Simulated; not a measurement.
An input for the program (CaZrS3 (Pnma)):

```yaml
crystal:
  lattice:
    - [7.082334, 0.0, 0.0]
    - [0.0, 9.662054, 0.0]
    - [0.0, 0.0, 6.5877]
  atoms:
    - { symbol: Ca, position: [0.09278, 0.25, 0.033387] }
    - { symbol: Ca, position: [0.40722, 0.75, 0.533387] }
    - { symbol: Ca, position: [0.59278, 0.25, 0.466613] }
    - { symbol: Ca, position: [0.90722, 0.75, 0.966613] }
    - { symbol: Zr, position: [0.0, 0.0, 0.5] }
    - { symbol: Zr, position: [0.5, 0.0, 0.0] }
    - { symbol: Zr, position: [0.5, 0.5, 0.0] }
    - { symbol: Zr, position: [0.0, 0.5, 0.5] }
    - { symbol: S, position: [0.190566, 0.56411, 0.816615] }
    - { symbol: S, position: [0.309434, 0.43589, 0.316615] }
    - { symbol: S, position: [0.690566, 0.93589, 0.683385] }
    - { symbol: S, position: [0.809434, 0.06411, 0.183385] }
    - { symbol: S, position: [0.809434, 0.43589, 0.183385] }
    - { symbol: S, position: [0.690566, 0.56411, 0.683385] }
    - { symbol: S, position: [0.309434, 0.06411, 0.316615] }
    - { symbol: S, position: [0.190566, 0.93589, 0.816615] }
    - { symbol: S, position: [0.965508, 0.25, 0.625417] }
    - { symbol: S, position: [0.534492, 0.75, 0.125417] }
    - { symbol: S, position: [0.465508, 0.25, 0.874583] }
    - { symbol: S, position: [0.034492, 0.75, 0.374583] }
kpoints:
  mp_grid: { grid: [2, 2, 2] }
  band_path:
    path:
      - [0.0, 0.0, 0.0]
      - [0.5, 0.0, 0.0]
      - [0.5, 0.5, 0.0]
      - [0.0, 0.5, 0.0]
      - [0.0, 0.0, 0.5]
      - [0.5, 0.0, 0.5]
      - [0.5, 0.5, 0.5]
      - [0.0, 0.5, 0.5]
    npoints: 1
hamiltonian:
  xc: hse06
scf:
  occupations: { method: fixed }
  n_extra_bands: 20
magnetization:
  noncollinear: true
  spin_orbit: true
output:
  eigenvalues: true
```

```sh
dft run input.yaml --threads 24 --pin off --max-ram 82944MiB --backend cuda --events-out ev --progress --plain --runs-dir out --devices 1 --max-vram 78GiB
```

**Question.** How long will it take on 1 × NVIDIA GB200 (shared by 2 runs) with 24 threads of Arm Neoverse V2, shared host, and how much memory?

It took 61 s; on shared hardware allow 31 s to 2 min. Peak host memory was 4.6 GiB. The sizes that set the cost: 8793 plane waves a state, 8 irreducible k points and 20 SCF cycles.

Exact exchange couples every pair of k points and filled bands, so it costs far more than a semilocal run.

[Paths, hosts, dates, memory and timing lines, banners, echoed tables and standing remarks are left out of the program output.]

[Logs are printed without paths, hosts, clocks, repeated set-up lines and the standing remarks that a program may print on its own settings, such as how far it seeks lower states.]

[Runs of the session that timed out or met a known fault of the program may be left out.]

[Cells called generated may have been cut or substituted from an entry of the Crystallography Open Database or the Materials Project.]

[Hosts, paths, dates, database ids (printed as entryN), source tags and the programs' standing remarks are cut or masked in the printed files.]
